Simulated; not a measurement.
## BaCeO3 (Pm-3m): following an unstable mode

Wanted: the energy along a soft mode of BaCeO3 (Pm-3m) and the structure at the end.

Method: DFT PBEsol+U, scalar-relativistic, plane waves, PAW.

The database entry behind the starting cell is an old determination (1934), so it need not match the best structure at ambient conditions.

## (1) The starting structure

The structure is cubic, space group Pm-3m (No. 221). The conventional cell has a = 4.428 Å, b = 4.428 Å, c = 4.428 Å, α = 90.00°, β = 90.00°, γ = 90.00°. Ba has 12 O at 3.13 Å nearest. Nearest to Ce lie 6 O at 2.21 Å. Nearest to O lie 2 Ce at 2.21 Å and 4 Ba at 3.13 Å. Farther neighbours and most contacts between anions are not listed.

## (2) Response at finite wavevector

The cell comes from relaxations at this level that are not shown. Stability and thermal properties need the whole zone. Linear response on a 4×4×4 q mesh gives force constants as far as a supercell of that size would, and the tensors from the zone-centre run are typed in so that the long-range dipole term is interpolated apart.

Input file input.yaml:

```yaml
crystal:
  lattice:
    - [4.4276656135, 0.0, 0.0]
    - [0.0, 4.4276656135, 0.0]
    - [0.0, 0.0, 4.4276656135]
  atoms:
    - { symbol: Ba, position: [0.0, 0.0, 0.0] }
    - { symbol: Ce, position: [0.5, 0.5, 0.5] }
    - { symbol: O, position: [0.5, 0.5, 0.0] }
    - { symbol: O, position: [0.0, 0.5, 0.5] }
    - { symbol: O, position: [0.5, 0.0, 0.5] }
kpoints:
  mp_grid: { grid: [4, 4, 4] }
hamiltonian:
  xc: pbesol
  hubbard: { sites: [{ species: Ce, l: f, u_eff: 5.0 }] }
scf:
  occupations: { method: fixed }
  convergence: { dr2_threshold: 1.0e-10 }
output:
  eigenvalues: true
phonons:
  method: dfpt
  qmesh: [4, 4, 4]
  temperatures: { t_max: 1000, t_step: 50 }
  qpath:
    path:
      - [[0.0, 0.0, 0.0], [0.0, 0.5, 0.0], [0.5, 0.5, 0.0], [0.0, 0.0, 0.0], [0.5, 0.5, 0.5], [0.0, 0.5, 0.0]]
      - [[0.5, 0.5, 0.5], [0.5, 0.5, 0.0]]
    npoints: 10
  non_analytic_term:
    high_frequency_dielectric_tensor: [[5.0217, 0.0, 0.0], [0.0, 5.0217, 0.0], [0.0, 0.0, 5.0217]]
    born_effective_charges:
      - { species: Ba, tensor: [[2.7389, 0.0, 0.0], [0.0, 2.7389, 0.0], [0.0, 0.0, 2.7389]] }
      - { species: Ce, tensor: [[5.6118, 0.0, 0.0], [0.0, 5.6118, 0.0], [0.0, 0.0, 5.6118]] }
      - { species: O, tensor: [[-1.6895, 0.0, 0.0], [0.0, -1.6895, 0.0], [0.0, 0.0, -4.9716]] }
      - { species: O, tensor: [[-4.9716, 0.0, 0.0], [0.0, -1.6895, 0.0], [0.0, 0.0, -1.6895]] }
      - { species: O, tensor: [[-1.6895, 0.0, 0.0], [0.0, -4.9716, 0.0], [0.0, 0.0, -1.6895]] }
    source: "zone-centre run at this cell"
```

Launch:

```bash
dft run input.yaml --threads 8 --pin off --max-ram 14336MiB --backend cpu --events-out ev --progress --plain --runs-dir out
```

Numbers of over 12 decimals in the logs are rounded to 6 here.

The log of the run:

```text
Ba: projections on atomic orbitals take those of the free atom [Kr 4d10] 5s2 5p6 6s2, of charge +0.00 (hamiltonian.pseudopotentials.projection_atoms); the dataset's partial waves leave at most 9.7e-6 of an orbital's norm unspanned inside its sphere
Ce: projections on atomic orbitals take those of the free atom [Kr 4d10] 4f1 5s2 5p6 5d1 6s2, of charge +0.00 (hamiltonian.pseudopotentials.projection_atoms); the dataset's partial waves leave at most 1.4e-5 of an orbital's norm unspanned inside its sphere
O: projections on atomic orbitals take those of the free atom [He] 2s2 2p4, of charge +0.00 (hamiltonian.pseudopotentials.projection_atoms); the dataset's partial waves leave at most 1.9e-8 of an orbital's norm unspanned inside its sphere
Engine: dft, x86_64-unknown-linux-gnu
Pseudopotentials: kind: paw
Pseudopotential: Ba, paw, valence charge 10, recommended cutoff 420 eV (normal), Ba.paw
Pseudopotential: Ce, paw, valence charge 12, recommended cutoff 420 eV (normal), Ce.paw
Pseudopotential: O, paw, valence charge 6, recommended cutoff 420 eV (normal), O.paw
Functional definition: PBEsol
  exchange = pbesol_x
  correlation = pbesol_c
Crystal: 5 atoms, lattice volume = 86.801 Å³
Basis set: ecut = 420 eV, 1743 PW (Γ), exchange–correlation on 60×60×60 points (8 copies of the dense FFT grid, shifted against one another)
Bands: 25, of which v1, the nominal top of the filled ones, is band 20 counted from 1 (19 counted from 0)
Symmetry: 48 space group operations
k-points: 10 of 64
Non-local potential: Ba, projectors of the file, l = 0: 3, l = 1: 2, l = 2: 2, l = 3: 2
Non-local potential: Ce, projectors of the file, l = 0: 3, l = 1: 2, l = 2: 2, l = 3: 3
Non-local potential: O, projectors of the file, l = 0: 2, l = 1: 2, l = 2: 1
PAW form: soft (Blöchl's): semilocal exchange-correlation on the pseudo side does not see the compensation charge
PAW frozen core: Ba, regenerated for the run's functional, and the local potential with it (the file was generated under x = pbe(κ = 0.804, μ = 0.219515), c = pbe(β = 0.066725))
PAW frozen core: Ce, regenerated for the run's functional, and the local potential with it (the file was generated under x = pbe(κ = 0.804, μ = 0.219515), c = pbe(β = 0.066725))
PAW frozen core: O, regenerated for the run's functional, and the local potential with it (the file was generated under x = pbe(κ = 0.804, μ = 0.219515), c = pbe(β = 0.066725))
PAW one-centre angular grid: Ba, 194 points (default); XC on 64 Gauss nodes
PAW one-centre angular grid: Ce, 590 points (default); XC on 64 Gauss nodes
PAW one-centre angular grid: O, 110 points (default); XC on 64 Gauss nodes
Initial density: superposition of atomic densities (chi_scale 0.1, normalization cell, long waves of neutral atoms under a Hubbard term (reshape's long-wave potential 0.00 eV rms, cloud 2.81 Å wide))
Initial wavefunctions: pseudopotential atomic-orbital guess
Functional: x = pbesol(κ = 0.804, μ = 0.123457), c = pbesol(β = 0.046)
SCF iter   1: F=—  HF=-14039.726533 eV  |F-HF|=—  |Δ(HF+E_count)|=         —  Δρ=1.43e-1  dr2=8.71e0  ethr=3.10e-3  ⟨swp⟩=5.4  Hψ=1205  notcnv=0  defer=22
preconditioner: auto → Resta (q_TF=auto, 2.398 Å⁻¹)  ε∞=4.3  [insulator: Δε(μ)=2.940 eV  Ē_g=13.250 eV  n_scr=18 (ndim 8)  ℏωp=23.9 eV  f_vac=0.001  ε∞_Penn≈4.3]
SCF iter   2: F=—  HF=-14036.355463 eV  |F-HF|=—  |Δ(HF+E_count)|=    3.37e0  Δρ=6.28e-2  dr2=1.16e0  ethr=3.10e-3  ⟨swp⟩=7.0  Hψ=863  notcnv=0  defer=21
SCF iter   3: F=—  HF=-14036.055088 eV  |F-HF|=—  |Δ(HF+E_count)|=   3.00e-1  Δρ=1.80e-2  dr2=2.30e-1  ethr=2.90e-3  ⟨swp⟩=5.2  Hψ=739  notcnv=0  defer=23
SCF iter   4: F=—  HF=-14036.047172 eV  |F-HF|=—  |Δ(HF+E_count)|=   7.92e-3  Δρ=9.43e-3  dr2=4.83e-2  ethr=5.76e-4  ⟨swp⟩=6.1  Hψ=654  notcnv=0  defer=31
SCF iter   5: F=—  HF=-14036.053018 eV  |F-HF|=—  |Δ(HF+E_count)|=   5.85e-3  Δρ=6.86e-3  dr2=4.21e-2  ethr=1.21e-4  ⟨swp⟩=6.3  Hψ=652  notcnv=0  defer=30
SCF iter   6: F=—  HF=-14036.047081 eV  |F-HF|=—  |Δ(HF+E_count)|=   5.94e-3  Δρ=3.10e-3  dr2=1.02e-2  ethr=1.05e-4  ⟨swp⟩=5.9  Hψ=630  notcnv=0  defer=26
SCF iter   7: F=—  HF=-14036.046717 eV  |F-HF|=—  |Δ(HF+E_count)|=   3.63e-4  Δρ=2.73e-3  dr2=7.48e-3  ethr=2.54e-5  ⟨swp⟩=2.6  Hψ=280  notcnv=0  defer=26
SCF iter   8: F=—  HF=-14036.046036 eV  |F-HF|=—  |Δ(HF+E_count)|=   6.82e-4  Δρ=1.68e-3  dr2=2.71e-3  ethr=1.87e-5  ⟨swp⟩=3.7  Hψ=306  notcnv=0  defer=28
SCF iter   9: F=—  HF=-14036.045551 eV  |F-HF|=—  |Δ(HF+E_count)|=   4.85e-4  Δρ=1.49e-4  dr2=2.41e-5  ethr=6.76e-6  ⟨swp⟩=4.9  Hψ=501  notcnv=0  defer=27
SCF iter  10: F=—  HF=-14036.045552 eV  |F-HF|=—  |Δ(HF+E_count)|=   6.90e-7  Δρ=2.34e-5  dr2=6.73e-7  ethr=6.02e-8  ⟨swp⟩=2.4  Hψ=397  notcnv=0  defer=26
SCF iter  11: F=—  HF=-14036.045550 eV  |F-HF|=—  |Δ(HF+E_count)|=   1.50e-6  Δρ=5.08e-6  dr2=1.02e-8  ethr=1.68e-9  ⟨swp⟩=2.4  Hψ=424  notcnv=0  defer=17
SCF iter  12: F=—  HF=-14036.045550 eV  |F-HF|=—  |Δ(HF+E_count)|=   3.86e-9  Δρ=1.18e-6  dr2=4.01e-10  ethr=2.55e-11  ⟨swp⟩=2.3  Hψ=423  notcnv=0  defer=17
SCF iter  13: F=—  HF=-14036.045550 eV  |F-HF|=—  |Δ(HF+E_count)|=  1.35e-10  Δρ=4.27e-7  dr2=1.59e-10  ethr=1.00e-12  ⟨swp⟩=16.0  Hψ=2220  notcnv=0
SCF iter  14: F=-14036.045550 eV  HF=-14036.045550 eV  |F-HF|=3.64e-12  |Δ(HF+E_count)|=  2.91e-11  Δρ=5.82e-8  dr2=2.42e-12  ethr=1.00e-12  ⟨swp⟩=6.0  Hψ=1173  notcnv=0
SCF 1 converged in 14 iterations: F = -14036.045550 eV  dr2 = 2.42e-12
  greatest PAW one-centre occupation: 0.993 electrons in one spin orbital (limit 2), on the Ce atom at site 1 (counted from 0), in its partial waves of l = 0
NSCF: frozen V_eff on 10 k-points
NSCF: frozen V_eff on 10 k-points
DFPT response loops at q = (0, 0, 0) (fractional): preconditioner auto → none (the input reference at scf.mixing.eps_inf says where Resta's filter doesn't serve); β = 0.50; Anderson in place of MSR1; while a model of the screening serves, it and β = 1 on shorter waves in the place of filter and β
NSCF: frozen V_eff on 48 k-points
DFPT response loops at q = (0, 0, 0.25) (fractional): preconditioner auto → Resta (q_TF=auto, 2.398 Å⁻¹)  ε∞=4.6 (no band partly filled); β = 1.00, the filter's whole step (`scf.mixing.beta` (0.50) is not read by the response loops at its default; to damp them type it under 1.00, their step now; it binds the ground state too); Anderson in place of MSR1; while a model of the screening serves, it and β = 1 on shorter waves in the place of filter and β
NSCF: frozen V_eff on 36 k-points
DFPT response loops at q = (0, 0, -0.5) (fractional): mixed as the last ones told, above
NSCF: frozen V_eff on 60 k-points
DFPT response loops at q = (0, 0.25, 0.25) (fractional): mixed as the last ones told, above
NSCF: frozen V_eff on 72 k-points
DFPT response loops at q = (0, 0.25, -0.5) (fractional): mixed as the last ones told, above
NSCF: frozen V_eff on 36 k-points
DFPT response loops at q = (0, -0.5, -0.5) (fractional): mixed as the last ones told, above
NSCF: frozen V_eff on 40 k-points
DFPT response loops at q = (0.25, 0.25, 0.25) (fractional): mixed as the last ones told, above
NSCF: frozen V_eff on 60 k-points
DFPT response loops at q = (0.25, 0.25, -0.5) (fractional): mixed as the last ones told, above
NSCF: frozen V_eff on 48 k-points
DFPT response loops at q = (0.25, -0.5, -0.5) (fractional): mixed as the last ones told, above
NSCF: frozen V_eff on 20 k-points
DFPT response loops at q = (-0.5, -0.5, -0.5) (fractional): mixed as the last ones told, above
SCF converged after 14 iterations
Free energy (F): -14036.045550 eV
Harris-Foulkes:  -14036.045550 eV  (|F-HF|=3.64e-12)
Internal energy: -14036.045550 eV  (E = F + TS)
E sigma→0 (E₀):  -14036.045550 eV
Fermi energy:    9.150916 eV
--- Per-component energies (eV) ---
  E_band       = -38.022876
  E_kinetic    = 1088.247771
  E_local      = -1745.708561  (includes V_loc(G=0)·N_el)
  E_nonlocal   = 128.598581
  E_hartree    = 633.582087
  E_xc         = -620.145642
  E_vxc        = -679.637451  (∫ρ·V_xc dr)
  E_hubbard    = 1.778013  (on-site DFT+U / exact-exchange correction)
  E_vhub       = 1.609671  (the Hubbard potential's part of the band-sum identity)
  E_paw        = -10972.891353  (= ΣΔE_a)
  E_vpaw       = -98.304321  (= ΣTr[D̂ρ^β])
  E_aug_tail   = 0.007236  (compensation charges beyond the density's cutoff)
  E_ewald      = -2549.997275
  E_core_change = 0.483592  (= ΣΔE_core)
  E_smearing   = -0.000000  (= −TS)
  E_closure    = -0.000000  (closes the sum)
  Σ components = -14036.045550   (vs F -14036.045550, Δ=0.00e0)
--- Band table (eV; the first three rows and the last of 10) ---
  k-point 0: bands = [... 16 lower, 7.9391, 9.1509, 9.1509, 9.1509, 12.4743, 12.6913, 12.6913, 12.6913, ... 1 higher]
  k-point 1: bands = [... 16 lower, 7.7415, 7.8888, 9.1007, 9.1007, 12.4415, 12.5158, 12.5158, 12.5674, ... 1 higher]
  k-point 2: bands = [... 16 lower, 7.5316, 7.5316, 9.0668, 9.0668, 12.3682, 12.4235, 12.4761, 12.4761, ... 1 higher]
  k-point 9: bands = [... 16 lower, 7.1296, 8.7916, 8.7916, 8.7916, 12.0321, 12.0321, 12.0321, 12.3858, ... 1 higher]
Occupation matrices written to <dir>
--- Phonons (Γ-DFPT): 4 representative perturbations + reference (Σ response iterations 33) ---
  ASR residual: 6.925e-5 → 0.000e0 eV/Å²; symmetrization residual: 7.265e-8 eV/Å²
  ASR residual per site (eV/Å²): 1.69e-5 5.93e-5 6.92e-5 6.92e-5 6.92e-5
  Γ frequencies (cm⁻¹): -90.85 -90.85 -90.85 0.00 0.00 0.00 34.33 34.33 34.33 161.13 161.13 161.13 459.01 459.01 459.01
--- Phonons (arbitrary-q DFPT): 10 irreducible q on the 4×4×4 mesh ---
  q = [0.0000, 0.0000, 0.0000] (star 1, of the zone-centre solve; hermiticity 1.27e-8, symmetrization 1.42e-12): -90.85 -90.85 -90.85 -0.00 0.00 0.00 34.33 34.33 34.33 161.13 161.13 161.13 459.01 459.01 459.01
  q = [0.0000, 0.0000, 0.2500] (star 6, 9 solved perturbations in 168 linear systems a pass and spin channel, the states on 24 of 64 k-point pairs; hermiticity 4.53e-9, symmetrization 4.38e-13): -71.72 -71.72 25.23 25.23 78.04 79.57 91.24 91.24 123.25 156.82 156.82 270.30 458.15 458.15 653.27
  q = [0.0000, 0.0000, -0.5000] (star 3, 9 solved perturbations in 126 linear systems a pass and spin channel, the states on 18 of 64 k-point pairs; hermiticity 1.87e-9, symmetrization 5.55e-13): -44.14 -44.14 24.64 24.64 94.42 105.62 134.44 134.44 143.88 143.88 153.61 307.33 457.12 457.12 664.41
  q = [0.0000, 0.2500, 0.2500] (star 12, 9 solved perturbations in 216 linear systems a pass and spin channel, the states on 30 of 64 k-point pairs; hermiticity 9.45e-9, symmetrization 1.52e-13): -110.59 -67.07 -49.33 43.88 70.60 89.63 107.17 116.03 154.04 176.68 209.94 282.25 442.85 457.19 679.90
  q = [0.0000, 0.2500, -0.5000] (star 12, 15 solved perturbations in 288 linear systems a pass and spin channel, the states on 36 of 64 k-point pairs; hermiticity 1.15e-8, symmetrization 6.76e-14): -123.12 -52.36 -49.40 -10.36 82.65 102.13 130.40 138.35 144.15 208.82 227.31 303.31 437.50 456.08 695.96
  q = [0.0000, -0.5000, -0.5000] (star 3, 9 solved perturbations in 126 linear systems a pass and spin channel, the states on 18 of 64 k-point pairs; hermiticity 2.94e-9, symmetrization 2.44e-13): -160.17 -80.03 -80.03 40.84 109.17 124.86 124.86 144.58 144.58 255.12 255.12 299.26 426.88 454.89 718.20
  q = [0.2500, 0.2500, 0.2500] (star 8, 4 solved perturbations in 116 linear systems a pass and spin channel, the states on 20 of 64 k-point pairs; hermiticity 1.01e-8, symmetrization 4.24e-13): -114.52 -103.95 -103.95 -17.65 -17.65 53.63 163.93 171.46 171.46 217.43 217.43 282.49 440.58 440.58 701.86
  q = [0.2500, 0.2500, -0.5000] (star 12, 9 solved perturbations in 216 linear systems a pass and spin channel, the states on 30 of 64 k-point pairs; hermiticity 1.03e-8, symmetrization 6.64e-14): -133.57 -118.46 -101.73 -32.12 -27.42 46.49 164.31 182.74 214.90 228.94 231.70 293.46 432.99 438.24 717.66
  q = [0.2500, -0.5000, -0.5000] (star 6, 9 solved perturbations in 168 linear systems a pass and spin channel, the states on 24 of 64 k-point pairs; hermiticity 5.01e-9, symmetrization 2.02e-13): -166.66 -130.78 -130.78 -27.37 -27.37 26.41 179.57 213.09 213.09 257.51 257.51 282.56 423.32 433.60 734.74
  q = [-0.5000, -0.5000, -0.5000] (star 1, 4 solved perturbations in 53 linear systems a pass and spin channel, the states on 10 of 64 k-point pairs; hermiticity 1.83e-9, symmetrization 4.08e-13): -173.09 -173.09 -173.09 -31.95 -31.95 -31.95 229.75 229.75 229.75 264.86 264.86 264.86 419.67 419.67 748.79
  sum rule: each row above includes the acoustic sum rule's correction from the zone centre's row sums; it moved no ω² by more than (1.08 cm⁻¹)²
  mesh force constants: q→R imaginary residual 1.40e-18; ASR residual 6.925e-5 → 0.000e0 eV/Å²; symmetrization residual 2.487e-14 eV/Å²
  interpolated dispersion: 63 rows × 15 modes
  density of states and harmonic sums: on the 16×16×16 q-mesh, interpolated from the force constants of a 4×4×4 supercell (with the dipole–dipole term of supplied tensors)
  largest difference from the sums on the solved wave vectors: F 1.10e-1 eV, S 1.39e-4 and C_V 3.26e-5 eV/K
  zero-point energy: 0.178826 eV/cell   skipped modes (ω ≤ 0): 593, of them read as no rigid motion or as one in doubt: 590 (3.618e0 modes/cell left out, lowest -173.09 cm⁻¹)   left out of the sums: 2.41e-1 of the cell's modes: C_V's classical limit lies that fraction below 3 k_B per atom; for a crystal, a wire or a layer, F and S can be off by more, and a phonons.interpolated_qmesh denser along its periods is the remedy for the sampling
```

The job ended after 2.4 min (8 threads of AMD EPYC 7R43, shared host; peak memory 2 GiB).

In the SCF lines HF is the Harris–Foulkes energy and dr2 the Hartree energy of the density residual, in eV; the loop may stop once dr2 is under the threshold and the program's other checks hold. Hψ counts applications of the Hamiltonian.

A gap read on the k-mesh alone can miss the band edges.

Numbers from this step:

* gap on the k-mesh: 2.881 eV
* volume per atom: 17.36 Å³
* sum-rule residual before enforcement: 6.92e-5 eV/Å²
* lowest frequency on the path: -173.1 cm⁻¹
* point group: m-3m
* highest frequency on the path or at a solved wavevector: 748.8 cm⁻¹
* highest optical mode at the zone centre (no LO-TO term): 459.0 cm⁻¹
* lowest optical zone-centre mode: -90.85 cm⁻¹
* lowest mode on the q mesh (acoustic modes at Γ apart): -173.1 cm⁻¹

Frequencies (cm⁻¹) solved at each irreducible wavevector; negative means imaginary. Frequencies by wavevector, by row:

| q in reciprocal lattice units | star | mode 1 | mode 2 | mode 3 | mode 4 | mode 13 | mode 14 | mode 15 |
| --- | --- | --- | --- | --- | --- | --- | --- | --- |
| 0 0 0 | 1 | -90.8 | -90.8 | -90.8 | 0 | 459 | 459 | 459 |
| 0 0 0.25 | 6 | -71.7 | -71.7 | 25.2 | 25.2 | 458.1 | 458.1 | 653.3 |
| 0 0 -0.5 | 3 | -44.1 | -44.1 | 24.6 | 24.6 | 457.1 | 457.1 | 664.4 |
| 0 0.25 0.25 | 12 | -110.6 | -67.1 | -49.3 | 43.9 | 442.9 | 457.2 | 679.9 |
| 0 0.25 -0.5 | 12 | -123.1 | -52.4 | -49.4 | -10.4 | 437.5 | 456.1 | 696 |
| 0 -0.5 -0.5 | 3 | -160.2 | -80 | -80 | 40.8 | 426.9 | 454.9 | 718.2 |
| 0.25 0.25 0.25 | 8 | -114.5 | -104 | -104 | -17.6 | 440.6 | 440.6 | 701.9 |
| 0.25 0.25 -0.5 | 12 | -133.6 | -118.5 | -101.7 | -32.1 | 433 | 438.2 | 717.7 |
| 0.25 -0.5 -0.5 | 6 | -166.7 | -130.8 | -130.8 | -27.4 | 423.3 | 433.6 | 734.7 |
| -0.5 -0.5 -0.5 | 1 | -173.1 | -173.1 | -173.1 | -31.9 | 419.7 | 419.7 | 748.8 |

Interpolated from a 4×4×4 q mesh, with the LO-TO term (at Γ the limit along the path; where Γ stands inside the path, tables give the limit on arrival). Phonon branches along the path, in cm⁻¹:

```
    point  branch 1  branch 2  branch 3  branch 4  branch 12  branch 13  branch 14  branch 15
        Γ       -91       -91         0         0        229        459        459        644
  halfway       -72       -72        25        25        270        458        458        653
        X       -44       -44        25        25        307        457        457        664
  halfway      -123       -52       -49       -10        303        438        456        696
        M      -160       -80       -80        41        299        427        455        718
  halfway      -111       -67       -49        44        282        443        457        680
        Γ       -91       -91         0         0        229        459        459        644
  halfway      -114      -104      -104       -18        282        441        441        702
        R      -173      -173      -173       -32        265        420        420        749
  halfway      -134      -118      -102       -32        294        433        438        718
        X       -44       -44        25        25        307        457        457        664
jump to R      -173      -173      -173       -32        265        420        420        749
  halfway      -167      -131      -131       -27        283        423        434        735
        M      -160       -80       -80        41        299        427        455        718
```

Symmetry leaves 10 wavevectors to solve. The lowest mode among them, the acoustic zeros apart, lies at q = (-0.5, -0.5, -0.5) and is imaginary, 173.1i cm⁻¹, so the energy falls along it.

(Part 1 of 3 ends here.)

[Logs are printed without paths, hosts, clocks, repeated set-up lines and the standing remarks that a program may print on its own settings, such as how far it seeks lower states.]

[Hosts, paths, dates, database ids (printed as entryN), source tags and the programs' standing remarks are cut or masked in the printed files.]
